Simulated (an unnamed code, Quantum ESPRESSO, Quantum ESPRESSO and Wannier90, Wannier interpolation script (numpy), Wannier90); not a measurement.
# Tc: spin Hall conductivity from Wannier functions

Wanted: a Wannier model of Tc with spin–orbit coupling and its spin Hall conductivity.

Main program and level: Quantum ESPRESSO and Wannier90; PBE, plane waves, spinors with spin–orbit coupling; Wannier interpolation.

This is a report of a sequence of runs, with most program output left out.

### Step 1. Starting point

Symmetry: P6_3/mmc, No. 194, hexagonal system. Conventional cell: a = 2.740 Å, b = 2.740 Å, c = 4.398 Å, α = 90.00°, β = 90.00°, γ = 120.00°. Nearest to Tc lie 12 Tc at 2.71 to 2.74 Å.

The cell is taken from the Crystallography Open Database. 

### Step 2. SCF on spinors

Without spin–orbit coupling the spin Hall conductivity of a non-magnetic crystal vanishes, so the run uses two-component states. It also sets the energy scale for the windows of the Wannier step.

Input file scf.in:

```
&control
  calculation = 'scf', prefix = 'w', outdir = './tmp', pseudo_dir = './pseudo'
/
&system
  ibrav = 0, nat = 2, ntyp = 1
  ecutwfc = 71
  occupations = 'smearing', smearing = 'fd', degauss = 0.003675
  nbnd = 55
  noncolin = .true., lspinorb = .true.
/
&electrons
  conv_thr = 1e-09, mixing_beta = 0.4, mixing_mode = 'plain', electron_maxstep = 100
/
CELL_PARAMETERS angstrom
 2.74000000 0.00000000 0.00000000
 -1.37000000 2.37290961 0.00000000
 0.00000000 0.00000000 4.39800000
ATOMIC_SPECIES
 Tc 1.0 Tc.upf
ATOMIC_POSITIONS crystal
 Tc 0.33333333 0.66666667 0.25000000
 Tc 0.66666667 0.33333333 0.75000000
K_POINTS automatic
 9 9 5 0 0 0
```

On the command line:

```
$ OMP_NUM_THREADS=1 mpirun -n 4 pw.x -nk 4 -in scf.in > scf.out
```

The job ended after 33 s (4 MPI ranks of Arm Neoverse V1, shared host; 2.2 min of CPU time).

Numbers from this step:

| Item | Value |
| --- | --- |
| Fermi energy | 22.71 eV |

The run, held to time reversal, converged; its Fermi energy lies at 22.71 eV on this program's zero.

### Step 3. Reference path

A path that lies mostly off the mesh serves as the test of the interpolation.

Input file bands.in:

```
&control
  calculation = 'bands', prefix = 'w', outdir = './tmp', pseudo_dir = './pseudo', verbosity = 'low'
/
&system
  ibrav = 0, nat = 2, ntyp = 1
  ecutwfc = 71
  occupations = 'smearing', smearing = 'fd', degauss = 0.003675
  nbnd = 55
  noncolin = .true., lspinorb = .true.
/
&electrons
  conv_thr = 1e-09, mixing_beta = 0.4, mixing_mode = 'plain', electron_maxstep = 100, diago_full_acc = .true.
/
CELL_PARAMETERS angstrom
 2.74000000 0.00000000 0.00000000
 -1.37000000 2.37290961 0.00000000
 0.00000000 0.00000000 4.39800000
ATOMIC_SPECIES
 Tc 1.0 Tc.upf
ATOMIC_POSITIONS crystal
 Tc 0.33333333 0.66666667 0.25000000
 Tc 0.66666667 0.33333333 0.75000000
K_POINTS crystal_b
6
 0.00000000 0.00000000 0.00000000 10
 0.50000000 0.00000000 0.00000000 10
 0.33333333 0.33333333 0.00000000 10
 0.00000000 0.00000000 0.00000000 10
 0.00000000 0.00000000 0.50000000 10
 0.50000000 0.00000000 0.50000000 10
```

On the command line:

```
$ OMP_NUM_THREADS=1 mpirun -n 4 pw.x -nk 4 -in bands.in > bands.out
```

Elapsed: 37 s, on 4 MPI ranks; 2.5 min of CPU time.

### Step 4. States on the Wannier mesh

This interface needs every point of a uniform mesh, without symmetry, and many empty states for the outer window.

Input file nscf.in:

```
&control
  calculation = 'nscf', prefix = 'w', outdir = './tmp', pseudo_dir = './pseudo', verbosity = 'low'
/
&system
  ibrav = 0, nat = 2, ntyp = 1
  ecutwfc = 71
  occupations = 'smearing', smearing = 'fd', degauss = 0.003675
  nbnd = 90
  noncolin = .true., lspinorb = .true.
  nosym = .true., noinv = .true.
/
&electrons
  conv_thr = 1e-09, mixing_beta = 0.4, mixing_mode = 'plain', electron_maxstep = 100, diago_full_acc = .true.
/
CELL_PARAMETERS angstrom
 2.74000000 0.00000000 0.00000000
 -1.37000000 2.37290961 0.00000000
 0.00000000 0.00000000 4.39800000
ATOMIC_SPECIES
 Tc 1.0 Tc.upf
ATOMIC_POSITIONS crystal
 Tc 0.33333333 0.66666667 0.25000000
 Tc 0.66666667 0.33333333 0.75000000
K_POINTS crystal
108
 0.0000000000 0.0000000000 0.0000000000 0.00925926
 0.0000000000 0.0000000000 0.3333333333 0.00925926
 0.0000000000 0.0000000000 0.6666666667 0.00925926
 ... (the rest of the uniform mesh)
```

On the command line:

```
$ OMP_NUM_THREADS=1 mpirun -n 4 pw.x -nk 4 -in nscf.in > nscf.out
```

Run time: 2.5 min. Hardware: 4 MPI ranks; 9.9 min of CPU time.

### Step 5. Overlaps, projections and spin matrices

Overlaps between neighbouring points give spreads and the position operator; the spin matrices serve the spin current.

Input file pw2wan.in:

```
&inputpp
  outdir = './tmp', prefix = 'w', seedname = 'w'
  write_mmn = .true., write_amn = .true., write_spn = .true., spn_formatted = .true.
/
```

On the command line:

```
$ OMP_NUM_THREADS=1 mpirun -n 4 pw2wannier90.x -in pw2wan.in > pw2wannier90.out
```

Wall time 38 s (4 MPI ranks).

### Step 6. Wannier90

The subspace is chosen for smoothness across the zone with the frozen states kept; with no localisation steps the functions are the projections of the trial orbitals on that subspace.

Input file w.win:

```
num_wann = 36
num_bands = 74
exclude_bands = 1-16
dis_win_max = 66.72
dis_froz_max = 25.71
dis_num_iter = 100
dis_conv_tol = 1e-7
dis_mix_ratio = 0.8
num_iter = 0
conv_tol = 1e-6
conv_window = 4
num_print_cycles = 50
guiding_centres = true
spinors = true
spn_formatted = true
write_u_matrices = true
begin projections
f=0.333333,0.666667,0.250000:s;p;d
f=0.666667,0.333333,0.750000:s;p;d
end projections
begin unit_cell_cart
ang
 2.74000000 0.00000000 0.00000000
 -1.37000000 2.37290961 0.00000000
 0.00000000 0.00000000 4.39800000
end unit_cell_cart
begin atoms_frac
Tc 0.33333333 0.66666667 0.25000000
Tc 0.66666667 0.33333333 0.75000000
end atoms_frac
mp_grid = 6 6 3
begin kpoints
 0.0000000000 0.0000000000 0.0000000000
 0.0000000000 0.0000000000 0.3333333333
 0.0000000000 0.0000000000 0.6666666667
 ... (the rest of the uniform mesh)
end kpoints
```

On the command line:

```
$ OMP_NUM_THREADS=1 mpirun -n 4 wannier90.x w > wannier90.out
```

Wannier90's subspace iteration was stopped at its cap, which is common practice; the check of the interpolation is the first test of the model.

Numbers from this step:

```
gauge-invariant spread : 30.82 Å²
diagonal spread        : 0.1044 Å²
off-diagonal spread    : 21.99 Å²
total spread           : 52.91 Å²
```

### Step 7. Check of the interpolation

Before any sum the model is held against the path.

Input file w.win:

```
(the same file with)
geninterp = true
```

On the command line:

```
$ OMP_NUM_THREADS=1 postw90.x w > geninterp.out
```

Wannier model against the run's bands. Electronic bands along the path, in eV, zero at the Fermi level; # counts the bands kept:

| point | #9 | #10 | #13 | #14 | #15 | #16 | #17 | #18 |
| --- | --- | --- | --- | --- | --- | --- | --- | --- |
| Γ | -1.52 | -1.52 | -0.80 | -0.80 | -0.25 | -0.25 | -0.13 | -0.13 |
| halfway | -1.59 | -1.59 | -0.63 | -0.63 | 0.23 | 0.23 | 0.37 | 0.37 |
| M | -1.24 | -1.24 | -0.59 | -0.59 | 2.87 | 2.87 | 3.18 | 3.18 |
| halfway | -1.91 | -1.91 | -0.47 | -0.47 | 2.41 | 2.41 | 2.81 | 2.81 |
| K | -2.03 | -2.03 | -0.12 | -0.12 | 2.17 | 2.17 | 2.28 | 2.28 |
| halfway | -1.89 | -1.89 | -0.48 | -0.48 | 0.07 | 0.07 | 1.09 | 1.09 |
| Γ | -1.52 | -1.52 | -0.80 | -0.80 | -0.25 | -0.25 | -0.13 | -0.13 |
| halfway | -1.74 | -1.74 | -1.17 | -1.17 | 0.12 | 0.12 | 0.53 | 0.53 |
| A | -1.84 | -1.84 | -1.68 | -1.68 | -1.68 | -1.68 | 1.75 | 1.75 |
| halfway | -1.50 | -1.50 | -0.47 | -0.47 | -0.47 | -0.47 | 1.74 | 1.74 |
| L | 0.05 | 0.05 | 1.34 | 1.34 | 1.34 | 1.34 | 3.15 | 3.15 |

The same for DFT:

| point | #9 | #10 | #13 | #14 | #15 | #16 | #17 | #18 |
| --- | --- | --- | --- | --- | --- | --- | --- | --- |
| Γ | -1.52 | -1.52 | -0.80 | -0.80 | -0.25 | -0.25 | -0.13 | -0.13 |
| M | -1.24 | -1.24 | -0.59 | -0.59 | 2.87 | 2.87 | 3.18 | 3.18 |
| K | -2.03 | -2.03 | -0.12 | -0.12 | 2.17 | 2.17 | 2.28 | 2.28 |
| Γ | -1.52 | -1.52 | -0.80 | -0.80 | -0.25 | -0.25 | -0.13 | -0.13 |
| A | -1.84 | -1.84 | -1.67 | -1.67 | -1.67 | -1.67 | 1.75 | 1.75 |
| L | 0.05 | 0.05 | 1.34 | 1.34 | 1.34 | 1.34 | 3.12 | 3.12 |

Read from the output:

| Quantity | Value |
| --- | --- |
| miss along the path near the Fermi energy, r.m.s. | 0.0271 eV |
| miss along the path near the Fermi energy, largest | 0.2246 eV |

### Step 8. Sums over the zone

The spin Berry curvature peaks sharply where spin–orbit coupling splits states near the Fermi energy, so the sum is repeated on finer meshes, and a temperature smooths the occupation step.

A script takes Wannier90's subspace and gauge as they are, with no iterations of its own, and reads the exact spin matrices. Pairs of states closer than 0.02 eV are damped in the spin and orbital sums (the key broadening serves the optics alone). Meshes are rounded to multiples of the Wannier mesh, and the results are averaged over the point group, which imposes its zeros and equalities. 

Input file berry.in:

```
seed = w
model = wannier90
reduce_mesh = true
fermi_energy = 22.71373
temperature = 100
threads = 4
electrons = 14
meshes = 36 36 18  72 72 36  108 108 54
outer_window = 15.12 66.72
frozen_window = 15.12 25.71
broadening = 0.2
```

On the command line:

```
$ python berry.py berry.in
```

The job ended after 73 s (4 threads; peak memory 0.49 GiB; 4.7 min of CPU time).

Counting electrons on the dense mesh moves the Fermi energy by -92 meV from the typed one; the mesh and smearing of the self-consistent run and the miss of the model all enter. All sums of the script use the moved value.

The model follows the run's bands within 1.5 eV of the Fermi energy to 27 meV r.m.s. and 225 meV at worst, inside the 50 and 400 meV that were set as limits.

On the meshes from coarse to fine the spin Hall component z:xy at 100 K reads -98, -134 and -168 (hbar/e) S/cm. The last step changes it by about 20 %, so the sum is not converged.

T = 100 K, mesh [108, 108, 54]. Spin Hall conductivity against shift of the Fermi energy, zero at the neutral filling; values in (hbar/e) S/cm:

| shift of the Fermi energy (eV) | z:xy | x:yz | y:zx |
| --- | --- | --- | --- |
| -1.50 | -740 | -958 | -1030 |
| -1.40 | -795 | -1006 | -1168 |
| -1.30 | -795 | -952 | -1095 |
| -1.20 | -766 | -767 | -871 |
| -1.10 | -439 | -670 | -779 |
| -1.00 | 118 | -421 | -412 |
| -0.90 | 303 | -263 | -301 |
| -0.80 | 34.7 | -425 | -525 |
| -0.65 | -174 | -299 | -345 |
| -0.55 | -53.7 | -260 | -114 |
| -0.45 | -140 | -350 | -333 |
| -0.35 | -174 | -276 | -350 |
| -0.25 | -257 | -282 | -362 |
| -0.15 | -285 | -200 | -275 |
| -0.05 | -212 | 93.7 | 30.8 |
| 0.00 | -168 | -44.6 | -76.9 |
| 0.05 | -141 | 19.6 | -100 |
| 0.15 | -188 | 105 | -55.5 |
| 0.25 | -206 | 85.7 | 11.4 |
| 0.35 | -150 | 122 | 111 |
| 0.45 | -118 | 172 | 235 |
| 0.55 | -118 | 129 | 256 |
| 0.65 | -136 | 61.8 | 192 |
| 0.80 | -167 | -102 | 37.1 |
| 0.90 | -139 | -104 | 24.7 |
| 1.00 | -107 | -95 | 18.6 |
| 1.10 | -64.1 | -92.4 | 17.5 |
| 1.20 | -9.1 | -103 | 24.1 |
| 1.30 | 48.5 | -22.1 | 31 |
| 1.40 | 99.2 | 61.7 | 49 |
| 1.50 | 132 | 20.1 | 49.4 |

### Step 9. Spin Hall conductivity by postw90

postw90 gives one component by its own formula, as a check of size and sign.

Input file w.win:

```
(the same file with)
berry = true
berry_task = shc
shc_method = qiao
berry_kmesh = 24 24 12
shc_alpha = 2
shc_beta = 3
shc_gamma = 1
kubo_adpt_smr = false
kubo_smr_fixed_en_width = 0.02
fermi_energy_min = 21.7137
fermi_energy_max = 23.7137
fermi_energy_step = 0.1
```

On the command line:

```
$ OMP_NUM_THREADS=1 mpirun -n 4 postw90.x w > shc.out
```

T = 0 K, mesh [24, 24, 12]. Table of spin Hall conductivity, x:yz by shift of the Fermi energy, zero at the Fermi energy typed for the model:

| shift of the Fermi energy (eV) | spin Hall conductivity, x:yz ((hbar/e) S/cm) |
| --- | --- |
| -1.000 | -236 |
| -0.900 | -146 |
| -0.800 | -1062 |
| -0.700 | -283 |
| -0.600 | 65 |
| -0.500 | -439 |
| -0.400 | -312 |
| -0.300 | -495 |
| -0.200 | 129 |
| -0.100 | 1918 |
| 0.000 | -114 |
| 0.100 | 592 |
| 0.200 | 264 |
| 0.300 | -132 |
| 0.400 | 4.1 |
| 0.500 | 104 |
| 0.600 | 174 |
| 0.700 | -261 |
| 0.800 | -40.2 |
| 0.900 | -309 |
| 1.000 | -36.2 |

The scan is centred on the Fermi energy typed for the model. At zero temperature and on this coarse mesh it is a rough check: at zero shift it gives -114, and the dense sum at 100 K gave -44.6 for this component, at a Fermi energy moved by -92 meV.

### Step 10. Summary of results

| Property | Result |
| --- | --- |
| spin Hall conductivity z:xy (spin:current,field) at 100 K | -168 (hbar/e) S/cm |
| Wannier functions | 36, miss along the path 27 meV r.m.s. near the Fermi energy |

In words: The spin Hall conductivity z:xy is -168 (hbar/e) S/cm (in doubt, see below). In doubt: the spin Hall value (not converged in the mesh). Only the intrinsic part is computed; wherever there are carriers, scattering adds side-jump and skew parts of either sign.

[Logs and program files are shortened in this print: banners, set-up blocks, solver, clock and traceback lines can be left out without a mark of their own.]

[Logs are printed without paths, hosts, clocks, repeated set-up lines and the standing remarks that a program may print on its own settings, such as how far it seeks lower states.]

[Hosts, paths, dates, database ids (printed as entryN), source tags and the programs' standing remarks are cut or masked in the printed files.]

[Where a cell is said to come from a database of computed structures, the database is the Materials Project.]

[Lattice constants of own cells that a recipe calls measured were typed without a cited source.]

[This study's Quantum ESPRESSO runs used version 7.5.]
